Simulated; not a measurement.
# RbCl: accuracy against cost in an optics calculation

Which mesh, basis and number of bands does the spectrum of RbCl need?

Calculated with an electronic-structure code; DFT, PBE, plane-wave PAW, default files, scalar-relativistic, independent-particle optical response without local fields.

The database entry behind the starting cell differs from later determinations by our own check (about 0.5 % short), so it need not match the best structure at ambient conditions.

### 1. The starting structure

It takes space group Fm-3m (No. 225, cubic). Conventional cell: a = 6.548 Å, b = 6.548 Å, c = 6.548 Å, α = 90.00°, β = 90.00°, γ = 90.00°. Rb has 6 Cl at 3.27 Å nearest. Nearest to Cl lie 6 Rb at 3.27 Å. Farther neighbours and most contacts between anions are not listed.

### 2. Ground state and bands

First the ground state: is it a metal or has it a gap?

Input file input.yaml:

```yaml
crystal:
  lattice:
    - [0.0, 3.274, 3.274]
    - [3.274, 0.0, 3.274]
    - [3.274, 3.274, 0.0]
  atoms:
    - { symbol: Rb, position: [0.0, 0.0, 0.0] }
    - { symbol: Cl, position: [0.5, 0.5, 0.5] }
kpoints:
  mp_grid: { grid: [6, 6, 6] }
  band_path:
    path:
      - [[0.0, 0.0, 0.0], [0.5, 0.0, 0.5], [0.5, 0.25, 0.75], [0.375, 0.375, 0.75], [0.0, 0.0, 0.0], [0.5, 0.5, 0.5], [0.625, 0.25, 0.625], [0.5, 0.25, 0.75], [0.5, 0.5, 0.5], [0.375, 0.375, 0.75]]
      - [[0.625, 0.25, 0.625], [0.5, 0.0, 0.5]]
    npoints: 5
scf:
  occupations: { method: fermi_dirac, width: 0.05 }
  n_extra_bands: 6
hamiltonian:
  xc: pbe
  pseudopotentials: { kind: paw }
output:
  forces: true
  stress: true
  populations: true
  write_bands: true
```

On the command line:

```console
$ dft run input.yaml --threads 4 --pin off --max-ram 8192MiB --backend cpu --events-out ev --progress --plain --runs-dir out
```

The log of the run:

```text
[...]
Crystal: 2 atoms, lattice volume = 70.189 Å³
Basis set: ecut = 420 eV, 1363 PW (Γ), exchange–correlation on 64×64×64 points (8 copies of the dense FFT grid, shifted against one another)
Bands: 14, of which v1, the nominal top of the filled ones, is band 8 counted from 1 (7 counted from 0)
[...]
Space group: Fm-3m (ITA 225), of the structure as read, at distance tolerance 4.1e-5 Å
k-points: 16 of 216
[...]
preconditioner: auto → none  [insulator: Δε(μ)=5.044 eV  Ē_g=14.546 eV  σ=0.050 eV  W_gap=1.00  n_scr=14 (ndim 8)  ℏωp=16.6 eV  f_vac=0.096  D(μ)=0.00/eV (n_scr^D=0)  ε∞_Penn≈2.3]
[...]
SCF 1 converged in 6 iterations: F = -4350.748427 eV  dr2 = 1.21e-10
[...]
SCF converged after 6 iterations
Free energy (F): -4350.748427 eV
[...]
Fermi energy:    3.704921 eV
[...]
```

Wall time 3.5 s (4 threads of Arm Neoverse V2, shared host); peak memory 0.37 GiB.

There is a gap, 5.05 eV on the path, so no carriers' term is needed. The cell is left with a pressure of 1.2 GPa, as it stands unrelaxed at this level.

### 3. Spectrum

The spectrum is a sum over vertical transitions between filled and empty bands at the fixed density, so many empty bands are needed.

input.yaml, the sections that differ from step 2:

```yaml
kpoints:
  mp_grid: { grid: [6, 6, 6] }
scf:
  occupations: { method: fixed }
output:
  optics:
    e_range: [0, 15]
    de: 0.05
    sigma: 0.15
    nscf_kmesh: { grid: [10, 10, 10] }
    bands: { spectra_wanted_up_to: 15 }
# crystal, hamiltonian: as in step 2
```

The log of the run:

```text
[...]
Crystal: 2 atoms, lattice volume = 70.189 Å³
Basis set: ecut = 420 eV, 1363 PW (Γ)
Bands: 12, of which v1, the nominal top of the filled ones, is band 8 counted from 1 (7 counted from 0)
[...]
k-points: 16 of 216
[...]
SCF 1 converged in 7 iterations: F = -4350.748435 eV  dr2 = 9.08e-13
[...]
SCF converged after 7 iterations
Free energy (F): -4350.748435 eV
[...]
Fermi energy:    1.103110 eV
[...]
(head of the table of spectra)
# eps_inf(xx yy zz) = 2.604122 2.604122 2.604122
# eps_inf_bands = all
# eps_inf_summed_bands(xx yy zz) = 2.589392 2.589392 2.589392
# eps_inf_completed(xx yy zz) = 2.604122 2.604122 2.604122
# k_sum = mesh_cells
# eps2_relative_error = 0.0025
# eps_inf_relative_error = 0.0047
# f_sum_n_eff(xx yy zz) = 13.414584 13.414584 13.414584 of n_electrons = 16.000000
# f_sum_n_eff_momentum_only(xx yy zz) = 15.891866 15.891866 15.891866
# n_bands = 29
# n_bands_set_by = photon_energy
# valid_up_to_ev = 21.843244
# evaluated_top_ev = 50.100000
# all_electron_strengths = true
# band_completion = completed
# lanczos_steps = 5
# wanted_up_to_ev = 15.000000
# change_inside_cells = 0.0001 (estimated)
```

It took 5.2 s on 4 threads; peak memory 0.66 GiB.

The Im ε, any direction by photon energy; read off at these points:

photon energy (eV), Im ε, any direction and a bar:
```
     4.50       0.00 
     5.00       0.05 
     5.50       0.44 ###
     6.00       0.63 #####
     6.50       1.32 #########
     7.00       1.94 ##############
     7.50       2.56 ##################
     8.00       3.62 ##########################
     8.50       1.80 #############
     9.00       0.85 ######
     9.50       2.48 ##################
    10.00       4.20 ##############################
    10.50       3.38 ########################
    11.00       2.17 ###############
    11.50       1.01 #######
    12.00       0.65 #####
    12.50       0.92 #######
    13.00       0.87 ######
    13.50       1.07 ########
    13.65       1.11 ########
    14.00       0.81 ######
    14.50       1.06 ########
    15.00       2.62 ###################
```

The most distinct maxima of the Im ε, any direction lie at 7.95 and 9.95 eV, the highest at 9.95 eV. 

### 4. K-mesh of the sum at mesh points

A plain sum over mesh points converges slowly, because sharp features of the joint density of states are sampled at few places.

input.yaml, as its differences from that of step 3:

```diff
@@ -20,3 +20,4 @@
     sigma: 0.15
-    nscf_kmesh: { grid: [10, 10, 10] }
+    nscf_kmesh: { grid: [4, 4, 4] }
+    kdotp_interpolation: "off"
     bands: { spectra_wanted_up_to: 15 }
```

The other runs of the series differ from it in this setting alone.

| k-mesh of the sum at mesh points | electronic dielectric constant ε∞, mean over x, y and z (by symmetry where fewer were run) | against the last (%) | curve against the last (%) | time | memory (GiB) |
| --- | --- | --- | --- | --- | --- |
| 4×4×4 | 2.607 | +0.11 | 46.0 | 1.2 s | 0.36 |
| 5×5×5 | 2.605 | +0.02 | 33.1 | 1.4 s | 0.36 |
| 6×6×6 | 2.604 | +0.00 | 32.9 | 1.5 s | 0.37 |
| 9×9×9 | 2.604 | +0.00 | 10.4 | 2.3 s | 0.41 |
| 12×12×12 | 2.604 | +0.00 | 5.3 | 3.6 s | 0.47 |
| 16×16×16 | 2.604 | +0.00 | 0.0 | 6.2 s | 0.6 |

The curve's departure is the area between Im ε of a run and of the last, over the area under the last, as far as both reach. Times are for 4 threads of Arm Neoverse V2, shared host.

The Im ε has structure finer than the step of the table below, so its rows give means over 0.5 eV, whole bins alone (the curve runs from 0 to 15 eV). Peaks (eV: height): 4×4×4 6.50: 4.70, 7.35: 2.92, 8.25: 5.78, 9.65: 5.27, 10.10: 4.02, 10.70: 5.67, 12.65: 1.98; 9×9×9 7.90: 3.88, 9.85: 4.58, 10.55: 4.00, 13.65: 1.35; 16×16×16 7.95: 3.60, 9.90: 4.36.

The runs together. Im ε against photon energy; means over each step:

| photon energy (eV) | 4×4×4 | 9×9×9 | 16×16×16 |
| --- | --- | --- | --- |
| 4.0 | 0 | 0 | 0 |
| 4.5 | 0.00118 | 1.0e-4 | 2.2e-5 |
| 5.0 | 0.423 | 0.0616 | 0.0895 |
| 5.5 | 0.0141 | 0.424 | 0.433 |
| 6.0 | 0.148 | 0.762 | 0.651 |
| 6.5 | 2.69 | 1.22 | 1.28 |
| 7.0 | 1.07 | 1.90 | 1.94 |
| 7.5 | 2.55 | 2.61 | 2.61 |
| 8.0 | 3.13 | 3.30 | 3.31 |
| 8.5 | 2.26 | 1.83 | 1.81 |
| 9.0 | 1.09 | 1.04 | 1.01 |
| 9.5 | 2.89 | 2.45 | 2.56 |
| 10.0 | 3.29 | 4.19 | 4.06 |
| 10.5 | 3.53 | 3.43 | 3.36 |
| 11.0 | 2.27 | 2.15 | 2.20 |
| 11.5 | 1.06 | 0.955 | 1.07 |
| 12.0 | 0.845 | 0.746 | 0.700 |
| 12.5 | 1.25 | 0.920 | 0.900 |
| 13.0 | 0.548 | 0.853 | 0.892 |
| 13.5 | 0.292 | 1.09 | 1.05 |
| 14.0 | 1.22 | 0.828 | 0.853 |
| 14.5 | 1.32 | 1.08 | 1.12 |

Even the cheapest run, 4×4×4, lies within 1 % of the last. The curve still moves by 5 % between the last two runs.

### 5. K-mesh with k·p interpolation

Interpolation inside the mesh's cells should converge on much coarser meshes.

input.yaml, as its differences from that of step 4:

```diff
@@ -21,3 +21,2 @@
     nscf_kmesh: { grid: [4, 4, 4] }
-    kdotp_interpolation: "off"
     bands: { spectra_wanted_up_to: 15 }
```

The other runs of the series differ from it in this setting alone.

| k-mesh with k·p interpolation | electronic dielectric constant ε∞, mean over x, y and z (by symmetry where fewer were run) | against the last (%) | main peak (eV) | curve against the last (%) | time | memory (GiB) |
| --- | --- | --- | --- | --- | --- | --- |
| 4×4×4 | 2.603 | -0.03 | 9.93 | 0.2 | 1.8 s | 0.51 |
| 6×6×6 | 2.604 | -0.01 | 9.93 | 0.0 | 2.8 s | 0.55 |
| 10×10×10 | 2.604 | -0.00 | 9.94 | 0.1 | 5.2 s | 0.66 |
| 12×12×12 | 2.604 | +0.00 | 9.93 | 0.0 | 6.7 s | 0.73 |

Times are for 4 threads of Arm Neoverse V2, shared host.

The runs together. The Im ε by photon energy; read off at these points:

| photon energy (eV) | 4×4×4 | 10×10×10 | 12×12×12 |
| --- | --- | --- | --- |
| 4.50 | 0 | 0 | 0 |
| 5.00 | 0.0512 | 0.0511 | 0.0512 |
| 5.50 | 0.438 | 0.438 | 0.438 |
| 6.00 | 0.634 | 0.634 | 0.634 |
| 6.50 | 1.32 | 1.32 | 1.32 |
| 7.00 | 1.93 | 1.94 | 1.95 |
| 7.50 | 2.56 | 2.56 | 2.56 |
| 8.00 | 3.62 | 3.62 | 3.62 |
| 8.50 | 1.80 | 1.80 | 1.80 |
| 9.00 | 0.846 | 0.849 | 0.847 |
| 9.50 | 2.48 | 2.48 | 2.48 |
| 10.00 | 4.19 | 4.20 | 4.21 |
| 10.50 | 3.36 | 3.38 | 3.38 |
| 11.00 | 2.17 | 2.17 | 2.17 |
| 11.50 | 1.01 | 1.01 | 1.01 |
| 12.00 | 0.647 | 0.649 | 0.645 |
| 12.50 | 0.92 | 0.917 | 0.919 |
| 13.00 | 0.868 | 0.869 | 0.869 |
| 13.50 | 1.07 | 1.07 | 1.07 |
| 13.65 | 1.10 | 1.11 | 1.11 |
| 14.00 | 0.807 | 0.806 | 0.805 |
| 14.50 | 1.07 | 1.06 | 1.06 |
| 15.00 | 2.61 | 2.62 | 2.62 |

Even the cheapest run, 4×4×4, lies within 1 % of the last. The whole curve is within 5 % from 4×4×4 on.

### 6. Number of bands

Each empty band adds transitions at higher energy and a little to the static response.

input.yaml, as its differences from that of step 5:

```diff
@@ -20,3 +20,3 @@
     sigma: 0.15
-    nscf_kmesh: { grid: [4, 4, 4] }
-    bands: { spectra_wanted_up_to: 15 }
+    nscf_kmesh: { grid: [10, 10, 10] }
+    bands: { spectra_wanted_up_to: 6 }
```

The other runs of the series differ from it in this setting alone.

| number of bands | ε∞ from the summed bands alone | against the last (%) | time | memory (GiB) |
| --- | --- | --- | --- | --- |
| 16 bands | 2.369 | -8.92 | 4.1 s | 0.52 |
| 21 bands | 2.551 | -1.94 | 4.5 s | 0.58 |
| 29 bands | 2.589 | -0.46 | 5.2 s | 0.66 |
| 49 bands | 2.599 | -0.08 | 6.2 s | 0.73 |
| 74 bands | 2.601 | +0.00 | 8 s | 0.83 |

Times are for 4 threads of Arm Neoverse V2, shared host.

The runs together. Table of Im ε by photon energy; read off at these points:

| photon energy (eV) | 16 bands | 29 bands = 74 bands |
| --- | --- | --- |
| 4.6 | 0 | 0 |
| 4.8 | 0.00106 | 0.00102 |
| 5.0 | 0.0518 | 0.0511 |
| 5.2 | 0.242 | 0.242 |
| 5.4 | 0.387 | 0.387 |
| 5.6 | 0.484 | 0.483 |
| 5.8 | 0.563 | 0.562 |
| 6.0 | 0.635 | 0.634 |
| 6.2 | 0.752 | 0.750 |
| 6.4 | 1.12 | 1.12 |
| 6.6 | 1.47 | 1.48 |
| 6.8 | 1.72 | 1.72 |

From 29 bands on, the result stays within 1 % of the last run, at 65 % of its time. With the program's estimate for the higher bands added, the runs give 2.604 to 2.605, so the estimate removes most of this error.

### 7. Basis size

The basis has to describe filled and empty states alike.

input.yaml, as its differences from that of step 6:

```diff
@@ -15,2 +15,4 @@
   pseudopotentials: { kind: paw }
+basis:
+  ecutwfc: 230.0
 output:
@@ -21,2 +23,2 @@
     nscf_kmesh: { grid: [10, 10, 10] }
-    bands: { spectra_wanted_up_to: 6 }
+    bands: { spectra_wanted_up_to: 15 }
```

The other runs of the series differ from it in this setting alone.

| basis size | electronic dielectric constant ε∞, mean over x, y and z (by symmetry where fewer were run) | against the last (%) | main peak (eV) | curve against the last (%) | time | memory (GiB) |
| --- | --- | --- | --- | --- | --- | --- |
| 230 eV | 2.6 | -0.17 | 9.95 | 1.4 | 2.7 s | 0.59 |
| 290 eV | 2.603 | -0.05 | 9.94 | 0.2 | 3.5 s | 0.61 |
| 360 eV | 2.604 | -0.01 | 9.94 | 0.0 | 4.1 s | 0.63 |
| 420 eV | 2.604 | -0.00 | 9.94 | 0.0 | 5.2 s | 0.66 |
| 520 eV | 2.604 | -0.00 | 9.94 | 0.0 | 6.5 s | 0.69 |
| 670 eV | 2.604 | +0.00 | 9.94 | 0.0 | 8.5 s | 0.75 |

Times are for 4 threads of Arm Neoverse V2, shared host.

Even the cheapest run, 230 eV, lies within 1 % of the last. The whole curve is within 5 % from 230 eV on.

### 8. K-mesh of the static perturbation run

This series holds local fields and the functional's kernel, unlike the sums above. Perturbation theory needs no empty bands, but the field response converges with the mesh more slowly than the energy.

input.yaml, the sections that differ from step 7:

```yaml
kpoints:
  mp_grid: { grid: [4, 4, 4] }
dielectric:
  field_mesh: kpoints
# crystal, scf, hamiltonian: as in step 7
# basis: removed
# output: removed
```

The other runs of the series differ from it in this setting alone.

| k-mesh of the static perturbation run | electronic dielectric constant ε∞, mean over x, y and z (by symmetry where fewer were run) | against the last (%) | time | memory (GiB) |
| --- | --- | --- | --- | --- |
| 4×4×4 | 2.351 | -0.10 | 0.99 s | 0.4 |
| 6×6×6 | 2.353 | +0.00 | 1.9 s | 0.44 |
| 8×8×8 | 2.353 | +0.00 | 3.3 s | 0.49 |

Times are for 4 threads of Arm Neoverse V2, shared host.

Even the cheapest run, 4×4×4, lies within 1 % of the last.

### 9. Results

| Property | Result |
| --- | --- |
| k-mesh of the sum at mesh points | 4×4×4 (2.607, 1.2 s) |
| k-mesh with k·p interpolation | 4×4×4 (2.603, 1.8 s) |
| number of bands | 29 bands (2.589, 5.2 s) |
| basis size | 230 eV (2.600, 2.7 s) |
| k-mesh of the static perturbation run | 4×4×4 (2.351, 0.99 s) |

What this shows: Settings that hold the static response within 1 %: number of bands (summed bands alone): 29 bands; basis size: 230 eV; k-mesh of the sum at mesh points: 4×4×4; k-mesh of the static perturbation run: 4×4×4; k-mesh with k·p interpolation: 4×4×4. The static response is most sensitive to the number of bands (summed bands alone), where the cheapest run is off by 8.9 %. For the whole curve within 5 %: k-mesh with k·p interpolation: 4×4×4; basis size: 230 eV. Converging each setting alone doesn't prove that they hold together. Convergence concerns the numerics only. In the base spectrum excitons and phonon-assisted transitions are missing, and so are local fields; PBE gaps are as a rule too small, which pulls the onset down and ε∞ up. In the base run ε includes the program's bounded estimate of what the bands above those summed add.

[Logs are printed without paths, hosts, clocks, repeated set-up lines and the standing remarks that a program may print on its own settings, such as how far it seeks lower states.]

[Hosts, paths, dates, database ids (printed as entryN), source tags and the programs' standing remarks are cut or masked in the printed files.]
